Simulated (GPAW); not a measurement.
Two runs on AlHO2 (Pmn2_1).

```
Al H O
1.0
     2.83203    0.00000    0.00000
     0.00000    4.22417    0.00000
     0.00000    0.00000    4.71247
Al H O
2 2 4
Direct
  0.00000 0.72510 0.00000
  0.50000 0.27490 0.50000
  0.00000 0.80020 0.48340
  0.50000 0.19980 0.98340
  0.00000 0.50130 0.65600
  0.50000 0.49870 0.15600
  0.00000 0.00080 0.35300
  0.50000 0.99920 0.85300
```

The cell and positions come from the Crystallography Open Database and are kept as given unless a step says otherwise.

The first (GPAW, G0W0 on LDA, PAW, 4×2×2 mesh, 88 bands, screening to 78 eV, Godby-Needs plasmon pole) moved the gap on the mesh from 5.97 eV to 8.39 eV.

What gap does the second give (GPAW, one-shot HSE06 on LDA, PAW, 4×2×2 mesh, static)?

8.01 eV, that is −0.37 eV from the first. A hybrid holds a fixed share of exchange, and no screening is computed.

The 4×2×2 mesh is coarse for this cell, which bears on the long-range parts of exchange and screening.

Measured cost of this study's runs, whether or not they are used above (GPAW, AlHO2, 8 atoms, cutoff 600 eV), all on 4 MPI ranks of Arm Neoverse V1, shared host:

| run | level | k-mesh | bands | screening cutoff | frequencies | wall time |
| --- | --- | --- | --- | --- | --- | --- |
| SCF | LDA | 8×6×6 | – | – | – | 27 s |
| states at fixed density | LDA | 4×2×2 | 199 | – | – | 31 s |
| G0W0 | LDA | 4×2×2 | 88 | 78 eV | plasmon pole | 14 s |
| hybrid levels | HSE06 on LDA | 4×2×2 | – | – | – | 3.1 s |

Each time is that of one step. Some steps read the files of earlier runs, which need not all be listed here.

[Paths, hosts, dates, memory and timing lines, banners, echoed tables and standing remarks are left out of the program output.]

[Logs are printed without paths, hosts, clocks, repeated set-up lines and the standing remarks that a program may print on its own settings, such as how far it seeks lower states.]

[Runs of the session that timed out or met a known fault of the program may be left out.]

[Hosts, paths, dates, database ids (printed as entryN), source tags and the programs' standing remarks are cut or masked in the printed files.]
